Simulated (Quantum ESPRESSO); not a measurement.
# Monolayer H-WTe2: surface electronic structure, part 3 of 3

Aim: the bands that angle-resolved photoemission would see on monolayer H-WTe2, and the vacuum level. Spin–orbit coupling is left out of the bands unless a step names it.

Quantum ESPRESSO 7.5; DFT, PBEsol, plane waves, ultrasoft GBRV pseudopotentials, scalar-relativistic.

So far. Step 2 (The crystal that the slab is cut from): At this level the gap is 0.94 eV on the k-mesh of the self-consistent run, which can miss the band edges.

### Step 7. Bands by layer

The bands are solved at chosen points on the fixed potential, and their plane-wave coefficients give each state's share by layer.

Input file bands.in:

```
&control
  calculation = 'bands'
  prefix = 'pes'
  outdir = './tmp'
  pseudo_dir = './pp'
  verbosity = 'high'
/
&system
  ibrav = 0
  nat = 3
  ntyp = 2
  ecutwfc = 40.0
  ecutrho = 200.0
  occupations = 'smearing'
  nbnd = 21
  smearing = 'fd'
  degauss = 0.00147
/
&electrons
  conv_thr = 1.8e-08
  mixing_beta = 0.3
  electron_maxstep = 120
  mixing_mode = 'local-TF'
  diago_full_acc = .true.
/
ATOMIC_SPECIES
Te 127.6000 te_pbesol_v1.uspp.F.UPF
W 183.8400 w_pbesol_v1.2.uspp.F.UPF
CELL_PARAMETERS angstrom
 3.452810450 0.000000000 0.000000000
 -1.726405220 2.990221560 0.000000000
 0.000000000 0.000000000 18.587538120
ATOMIC_POSITIONS crystal
Te 0.666666670 0.333333330 0.598621090
W 0.333333330 0.666666670 0.500000000
Te 0.666666670 0.333333330 0.401378910
K_POINTS crystal
48
 0.33333333 0.33333333 0.00000000 1
 0.31666667 0.31666667 0.00000000 1
 0.30000000 0.30000000 0.00000000 1
 0.28333333 0.28333333 0.00000000 1
 0.26666667 0.26666667 0.00000000 1
 0.25000000 0.25000000 0.00000000 1
 ! [... 40 more points ...]
 0.36666667 0.26666667 0.00000000 1
 0.35000000 0.30000000 0.00000000 1
```

The run is started by

```bash
> OMP_NUM_THREADS=1 mpirun -n 4 pw.x -nk 4 -in bands.in > bands.out
```

Elapsed: 22 s, on 4 MPI ranks of Arm Neoverse V2, shared host.

A(k,E), total over k along the path and E. Zero: valence-band maximum.

Ten even steps from '0' (0.04 eV⁻¹) to '9' (4.83 eV⁻¹), each cell a mean:
```
100011122348985321111233443211
210000001356455321112234342122
122221123431013444421111134311
223444444200000232233344433322
333321221000000012223211111233
110012210000000000100000000011
000000000000000000000000000000
211000000000000000000001001122
012222211223332211112222222110
000011345566667655432122100000
000122234533333466433221210000
222212222234444212444333343222
110122122433223420012333323111
112332334210000142000000123321
445432331000000013200011112444
222244210000000001333222211222
211223200000000000123100000012
333221121000000002221221122233
332200001210001121002111111233
000000000012221100000121122100
000000000000000000000011110000
000000000000000000000000000000
```
Columns: k along the path (Å⁻¹) from 0 to 2.87; rows upwards: E (eV) from -7.15 to 3.79.

A(k,E), top over k along the path and E. Zero: valence-band maximum.

Ten even steps from '_' (0.01 eV⁻¹) to '@' (1.55 eV⁻¹), each cell a mean:
```
__________......::--==##@@%%++--::....__..::::::--::::....__
..______________..::++**==++++--::____......::::::--..____..
__________......--==--..__..--==----::....________..::..____
....::::..::::----::__________::::..::......................
..............::..______________..::........____________....
________......______________________________________________
____________________________________________________________
______________________________________________..____________
______..........................______....::::::::....______
__________..::----------::--------::::............__________
______..::::::::::::..........::--==--::............________
::::::::......................____..::----::::::::----::::::
....____..........::::::::::::::..____....::::::::::::......
......::::::::::::..__________..::..______________..::--::..
====++==::::::::__________________::::__________....::--====
::::::::----::______________________::--::..............::::
::....::::::..______________________..::::..____________..::
--::::::::......__________________........::::::::::::::::--
::::::..________....__________....______..............::::::
____________________..........____________..........::..____
____________________________________________........________
____________________________________________________________
```
Columns: k along the path (Å⁻¹) from 0 to 2.87; rows upwards: E (eV) from -7.15 to 3.79.

A(k,E), middle over k along the path and E. Zero: valence-band maximum.

Ten even steps from '0' (0.01 eV⁻¹) to '9' (1.36 eV⁻¹), each cell a mean:
```
110011111224543211111343443211
531100001243234321112246653245
246432224420002344432123358632
236887764200000232356799986532
665432332000000013344432223566
321123210000000000111000000123
110000000000000000000000000011
542111000000000000000000011345
234444322223432211122211234322
000111245678887667742233100000
000011235766766775344322210000
111101212368887312232222222111
000011122432123520012222211000
111222224200000142000000112211
233321231000000013200111222222
111233210000000001222322222211
110113200000000000121000000001
111111231000000012321000000111
111100002210001221001000000011
000000000123332100000110001000
000000000000000000000000000000
000000000000000000000000000000
```
Columns: k along the path (Å⁻¹) from 0 to 2.87; rows upwards: E (eV) from -7.15 to 3.79.

Peaks of A(k,E) at the labelled points: for each region the eleven nearest the zero at most, each over 6 % of that point's highest, and the highest may be left out; weight and spread sum the levels within three half widths or 0.3 eV, so near peaks share levels. Peaks of the spectral function, the first 40 of 64 rows:

```
point  weight on  E (eV)  A (1/eV)  weight near the peak  rms spread of levels (eV)
    K      total   -5.13     2.556                     2                      0.114
    K      total   -4.35     1.933                     1                          0
    K      total   -3.41     2.505                     2                       0.12
    K      total   -2.05     1.721                     1                          0
    K      total    0.01     1.693                     1                          0
    K      total    1.39     1.924                     2                      0.238
    K      total    1.83     1.935                     2                      0.238
    K      total    3.05     1.763                     1                          0
    K        top   -5.21     0.732                 0.571                      0.113
    K        top   -4.35     0.576                 0.297                          0
    K        top   -3.45     0.862                 0.651                      0.116
    K        top   -2.05     0.468                 0.273                          0
    K        top    0.01     0.193                  0.11                          0
    K        top    1.85     0.415                 0.269                      0.131
    K        top    3.05     0.236                 0.125                          0
    K     middle   -5.09     0.321                  0.23                      0.111
    K     middle   -4.35      0.31                 0.163                          0
    K     middle   -3.25     0.604                  0.38                      0.066
    K     middle   -2.05     0.336                 0.188                          0
    K     middle    0.01      1.09                  0.66                          0
    K     middle    1.37     1.188                 0.979                       0.22
    K     middle    1.81     0.702                 0.979                       0.22
    K     middle    3.05     1.002                 0.594                          0
    Γ      total   -5.93     1.612                     1                          0
    Γ      total   -2.31     1.997                     3                       0.29
    Γ      total   -1.71     3.556                     2                          0
    Γ      total   -0.77     4.938                     3                       0.01
    Γ      total    3.61     5.455                     5                       0.17
    Γ        top   -5.93     0.363                 0.225                          0
    Γ        top   -2.33     0.558                 0.326                          0
    Γ        top   -1.73      0.33                 0.481                      0.287
    Γ        top   -0.77     0.705                 0.429                      0.011
    Γ        top    3.59     1.785                 1.607                      0.162
    Γ     middle   -5.93     0.634                 0.394                          0
    Γ     middle   -1.71     2.076                 1.254                          0
    Γ     middle   -0.77     1.682                 1.005                       0.01
    Γ     middle    3.59     0.848                 0.698                      0.135
    M      total   -5.17     1.698                     1                          0
    M      total   -3.77     1.709                     1                          0
    M      total   -2.41     2.021                     2                      0.203
```

States with weight above 0.08 nearest the zero at K of the zone, within the window kept, -6.3 to 3.8 eV (levels that the program groups as degenerate share a row):

```
E (eV)  weight, total  weight, top  weight, middle
 -5.29           1.00         0.30            0.09
 -5.06           1.00         0.27            0.14
 -4.35           1.00         0.30            0.16
 -3.49           1.00         0.40            0.03
 -3.25           1.00         0.25            0.35
 -2.06           1.00         0.27            0.19
  0.00           1.00         0.11            0.66
  1.37           1.00         0.02            0.67
  1.84           1.00         0.25            0.31
  3.04           1.00         0.12            0.59
```

States with weight above 0.08 nearest the zero at Γ of the zone, within the window kept, -6.3 to 3.8 eV (levels that the program groups as degenerate share a row):

```
E (eV)  weight, total  weight, top  weight, middle
 -5.94           1.00         0.23            0.39
 -2.33           1.00         0.33            0.07
 -1.72           2.00         0.15            1.25
 -0.78           1.00         0.18            0.30
 -0.76           2.00         0.25            0.70
  3.36           2.00         0.66            0.27
  3.62           2.00         0.70            0.40
  3.81           1.00         0.25            0.03
```

States with weight above 0.08 nearest the zero at M of the zone, within the window kept, -6.3 to 3.8 eV (levels that the program groups as degenerate share a row):

```
E (eV)  weight, total  weight, top  weight, middle
 -5.17           1.00         0.37            0.06
 -3.77           1.00         0.21            0.40
 -2.44           1.00         0.19            0.24
 -2.04           1.00         0.30            0.16
 -1.08           1.00         0.15            0.42
 -0.31           1.00         0.34            0.11
  2.03           1.00         0.03            0.81
  2.08           1.00         0.19            0.35
  3.07           1.00         0.12            0.60
  3.40           1.00         0.24            0.22
```

### Step 8. Constant-energy maps: self-consistent run

Analysers record intensity over the zone at fixed energy, so the same weights are taken on a square grid of wave vectors.

Input file scf.in:

```
&control
  calculation = 'scf'
  prefix = 'pes'
  outdir = './tmp'
  pseudo_dir = './pp'
  tprnfor = .true.
/
&system
  ibrav = 0
  nat = 3
  ntyp = 2
  ecutwfc = 40.0
  ecutrho = 200.0
  occupations = 'smearing'
  nbnd = 21
  smearing = 'fd'
  degauss = 0.00147
/
&electrons
  conv_thr = 1.8e-08
  mixing_beta = 0.3
  electron_maxstep = 120
  mixing_mode = 'local-TF'
/
ATOMIC_SPECIES
Te 127.6000 te_pbesol_v1.uspp.F.UPF
W 183.8400 w_pbesol_v1.2.uspp.F.UPF
CELL_PARAMETERS angstrom
 3.452810450 0.000000000 0.000000000
 -1.726405220 2.990221560 0.000000000
 0.000000000 0.000000000 18.587538120
ATOMIC_POSITIONS crystal
Te 0.666666670 0.333333330 0.598621090
W 0.333333330 0.666666670 0.500000000
Te 0.666666670 0.333333330 0.401378910
K_POINTS automatic
12 12 1 0 0 0
```

The run is started by

```bash
> OMP_NUM_THREADS=1 mpirun -n 4 pw.x -nk 4 -in scf.in > scf.out
```

Wall time 20 s (4 MPI ranks).

### Step 9. Maps in the surface zone

Changes to bands.in since step 7:

```diff
@@ -37,11 +37,11 @@
 K_POINTS crystal
-48
- 0.33333333 0.33333333 0.00000000 1
- 0.31666667 0.31666667 0.00000000 1
- 0.30000000 0.30000000 0.00000000 1
- 0.28333333 0.28333333 0.00000000 1
- 0.26666667 0.26666667 0.00000000 1
- 0.25000000 0.25000000 0.00000000 1
- ! [... 40 more points ...]
- 0.36666667 0.26666667 0.00000000 1
- 0.35000000 0.30000000 0.00000000 1
+171
+ 0.30594130 -0.25404310 0.00000000 1
+ 0.36377950 -0.28296220 0.00000000 1
+ 0.42161770 -0.31188140 0.00000000 1
+ 0.47945600 -0.34080050 0.00000000 1
+ -0.46270580 -0.36971960 0.00000000 1
+ -0.40486760 -0.39863870 0.00000000 1
+ ! [... 163 more points ...]
+ -0.05783820 0.02891910 0.00000000 1
+ 0.00000000 0.00000000 0.00000000 1
```

The run is started by

```bash
> OMP_NUM_THREADS=1 mpirun -n 4 pw.x -nk 4 -in bands.in > bands.out
```

Wall time 73 s (4 MPI ranks).

A(k, E = -0.30 eV), top over kx and ky. Zero: valence-band maximum; centre [0, 0, 0]; axes [1, 0, 0], [0, 1, 0].

Ten even steps from '_' (0.02 eV⁻¹) to '@' (1.31 eV⁻¹):
```
____....----::--::....::::::....::--::----....____
______..--______::----++##++----::______--..______
______..--______..====**@@**====..______--..______
______..--______::----++%%++----::______--..______
____....----::--::....::::::....::--::----....____
____..--====--......__________......--====--..____
__..==##**--....__________________....--**##==..__
__::++@@@@==..______________________..==@@@@++::__
..::==****::__________________________::****==::..
..--==--::..__________________________..::--==--..
--::----..______________________________..----::--
____..::..______________________________..::..____
______::..______________________________..::______
____..::..______________________________..::..____
--::----..______________________________..----::--
..--==--::..__________________________..::--==--..
..::==****::__________________________::****==::..
__::++@@@@==..______________________..==@@@@++::__
__..==##**--....__________________....--**##==..__
____..--====--......__________......--====--..____
____....----::--::....::::::....::--::----....____
______..--______::----++%%++----::______--..______
______..--______..====**@@**====..______--..______
______..--______::----++##++----::______--..______
____....----::--::....::::::....::--::----....____
```
Columns: kx (Å⁻¹) from -1.26 to 1.26; rows upwards: ky (Å⁻¹) from -1.26 to 1.26.

A(k, E = -0.80 eV), top over kx and ky. Zero: valence-band maximum; centre [0, 0, 0]; axes [1, 0, 0], [0, 1, 0].

Values in eV⁻¹, 12 rows by 16 columns, each cell a mean:
```
0.24 0.06 0.03 0.02 0.01 0.02 0.04 0.06 0.06 0.04 0.02 0.01 0.02 0.03 0.06 0.24
0.19 0.06 0.03 0.01 0.01 0.02 0.03 0.06 0.06 0.03 0.02 0.01 0.01 0.03 0.06 0.19
0.32 0.07 0.04 0.03 0.03 0.04 0.05 0.11 0.11 0.05 0.04 0.03 0.03 0.04 0.07 0.32
0.08 0.06 0.07 0.06 0.06 0.10 0.20 0.41 0.41 0.20 0.10 0.06 0.06 0.07 0.06 0.08
0.03 0.03 0.05 0.07 0.34 0.35 0.77 0.90 0.90 0.77 0.35 0.34 0.07 0.05 0.03 0.03
0.01 0.02 0.03 0.06 0.27 0.64 1.07 1.51 1.51 1.07 0.64 0.27 0.06 0.03 0.02 0.01
0.01 0.02 0.03 0.06 0.27 0.64 1.07 1.51 1.51 1.07 0.64 0.27 0.06 0.03 0.02 0.01
0.03 0.03 0.05 0.07 0.34 0.35 0.77 0.90 0.90 0.77 0.35 0.34 0.07 0.05 0.03 0.03
0.08 0.06 0.07 0.06 0.06 0.10 0.20 0.41 0.41 0.20 0.10 0.06 0.06 0.07 0.06 0.08
0.32 0.07 0.04 0.03 0.03 0.04 0.05 0.11 0.11 0.05 0.04 0.03 0.03 0.04 0.07 0.32
0.19 0.06 0.03 0.01 0.01 0.02 0.03 0.06 0.06 0.03 0.02 0.01 0.01 0.03 0.06 0.19
0.24 0.06 0.03 0.02 0.01 0.02 0.04 0.06 0.06 0.04 0.02 0.01 0.02 0.03 0.06 0.24
```
Columns: kx (Å⁻¹) from -1.26 to 1.26; rows upwards: ky (Å⁻¹) from -1.26 to 1.26.

Levels are drawn here with a half width of 0.08 eV, so heights of A(k,E) don't compare between steps with other widths.

In the map at -0.30 eV the intensity peaks 1.05 Å⁻¹ from the map's centre (the map runs past the first zone), and 27 % of the points pass 30 % of that peak; the grid step of 0.11 Å⁻¹ is coarse against sharp contours.

### Step 10. Other settings: self-consistent run

The geometry of step 4 again, with the smearing width and the solver changed.

This step: DFT, PBEsol, plane waves, ultrasoft GBRV pseudopotentials, scalar-relativistic; changed: diagonalization = "cg", degauss = 0.01984 (Quantum ESPRESSO 7.5).

Other settings are tried.

Changes to scf.in since step 8:

```diff
@@ -16,3 +16,3 @@
   smearing = 'fd'
-  degauss = 0.00147
+  degauss = 0.01984
 /
@@ -23,2 +23,3 @@
   mixing_mode = 'local-TF'
+  diagonalization = 'cg'
 /
```

The run is started by

```bash
> OMP_NUM_THREADS=1 mpirun -n 4 pw.x -nk 4 -in scf.in > scf.out
```

Wall time 31 s (4 MPI ranks); 2 min of CPU time.

Residual by cycle:

cycle, log10 residual and a bar from the least value:
```
        1        0.5 ##############################
        2        0.2 #############################
        4       -1.2 ########################
        5       -0.9 #########################
        7       -1.2 ########################
        8       -1.7 ######################
       10       -2.4 ###################
       11       -3.6 ###############
       13       -3.6 ###############
       14       -5.3 #########
       16       -6.1 #####
       17       -7.6
```

The run finished with changed settings (diagonalization = "cg" and degauss = 0.01984); it serves as a test.

### Step 11. Other settings: planar potential

Input file pp.in:

```
&inputpp
  prefix = 'pes'
  outdir = './tmp'
  filplot = 'v.dat'
  plot_num = 11
/
```

Input file average.in:

```
1
v.dat
1.0
400
3
3.779
```

The run is started by

```bash
> OMP_NUM_THREADS=1 pp.x -in pp.in > pp.out
> OMP_NUM_THREADS=1 average.x < average.in > average.out
```

Elapsed: 2 s, on 1 MPI rank.

The run finished with changed settings (diagonalization = "cg" and degauss = 0.01984); it serves as a test.

### Step 12. Projected DOS and spectra

Input file projwfc.in:

```
&projwfc
  prefix = 'pes'
  outdir = './tmp'
  filpdos = 'pes'
  ngauss = 0
  degauss = 0.00882
  DeltaE = 0.05
  Emin = -28.28
  Emax = 13.72
/
```

The run is started by

```bash
> OMP_NUM_THREADS=1 mpirun -n 4 projwfc.x -in projwfc.in > projwfc.out
```

Wall time 1.1 s (4 MPI ranks); 3.9 s of CPU time.

The run finished with changed settings (diagonalization = "cg" and degauss = 0.01984); it serves as a test.

Side by side:

```
                                                                             quantity  this run  sound run  difference
                                                           gap from the DOS mesh (eV)     1.265      1.262     0.00300
share of occupied states in no projected shell (of the occupied states in the window)    0.0068     0.0066      2.0e-4
```

### Step 13. Outcome

```json
{
  "ionisation potential": "4.66 eV",
  "electron affinity (Kohn–Sham)": "3.46 eV"
}
```

What this shows: The valence top of monolayer H-WTe2 lies 4.66 eV below the vacuum and the lowest empty level 3.46 eV. The gap on the path is indirect, from K to a point between K and Γ. The scalar-relativistic gap is 0.33 eV wider than in the crystal as given, the usual direction, since the bands that disperse along the stacking narrow in few sheets; relaxation of the sheet may add to it. At 21.2 eV the valence spectrum has its highest listed peaks within 10.8 eV at 0.4 eV (W 5d), 0.8 eV (W 5d), 1.4 eV (W 5d), 2.0 eV (W 5d) and 2.6 eV (W 5d). At 1486.7 eV the valence spectrum has its highest listed peaks within 13 eV at 0.4 eV (W 5d), 0.8 eV (W 5d), 1.5 eV (W 5d), 1.9 eV (W 5d) and 2.6 eV (W 5d). The shell named is the one with most of the intensity, cross sections included, not always the one with most states there. In the main run, from 1486.7 eV towards hard X-rays the Te 5s share grows by 16 points, as its cross section falls more slowly with photon energy than those of the shells it gains on. The structure comes from a computed Materials Project entry, not from a measurement. This polytype is metastable: WTe2 sheets take the distorted T′ form. Where the k-mesh misses a band edge that the path finds, ionisation potential and affinity are moved to the path's edges (step: bands potential). Spin–orbit coupling is left out, which matters for the heavy atoms here. The affinity uses the Kohn–Sham gap, which is too small, so the true affinity is lower and the true ionisation potential usually higher.

[Logs are printed without paths, hosts, clocks, repeated set-up lines and the standing remarks that a program may print on its own settings, such as how far it seeks lower states.]

[Hosts, paths, dates, database ids (printed as entryN), source tags and the programs' standing remarks are cut or masked in the printed files.]

[Maps of the electrostatic potential energy from the unnamed code leave out the sawtooth potential of an applied field or a dipole correction, so their vacuum need not be flat; work functions include it.]
